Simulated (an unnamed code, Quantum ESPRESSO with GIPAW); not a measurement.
# Al3GaH12O12: predicting 71Ga parameters site by site

The structure was built from a prototype and need not be the compound's stable phase.

The model is Al3GaH12O12, made from AlH3O3: 1 of 4 Al replaced by Ga at random, relaxed by DFT.

| atom | surroundings | further | mean bond (Å) |
| --- | --- | --- | --- |
| Ga4 | Ga[6] | nearest cations 6 Al | 1.999 |

Estimate the calculated NMR parameters of the sites listed (PBE; shieldings by GIPAW, field gradients by a separate PAW run).

σ_iso holds no macroscopic shape term. C_Q is for 71Ga.

| atom | σ_iso (ppm) | span (ppm) | C_Q (MHz) | η_Q |
| --- | --- | --- | --- | --- |
| Ga4 | 1681 | 35 | 4.94 | 0.48 |

This is a single arrangement with periodic repeats, not an average over the disorder. The k mesh (2×2×2, shifted) is coarse and was not converged for this cell.

Wall times in the study that this comes from, which may hold more runs than are used here (PBE, Al3GaH12O12, 28 atoms), on shared hosts:

| program | run | k-mesh | cutoff | hardware | wall time |
| --- | --- | --- | --- | --- | --- |
| unnamed code | SCF and fields at the nuclei | 3×3×3 | 420 eV | 4 threads of Arm Neoverse V1 | 12 s |

Each time is that of one step. Some steps read the files of earlier runs, which need not all be listed here.

[Hosts, paths, dates, database ids (printed as entryN), source tags and the programs' standing remarks are cut or masked in the printed files.]

[Where a shifted k mesh is named, it is that of the shielding runs; field gradients and relaxations by the unnamed code can have run on the unshifted mesh.]

[This study's Quantum ESPRESSO runs used a patched development version (8.0dev).]
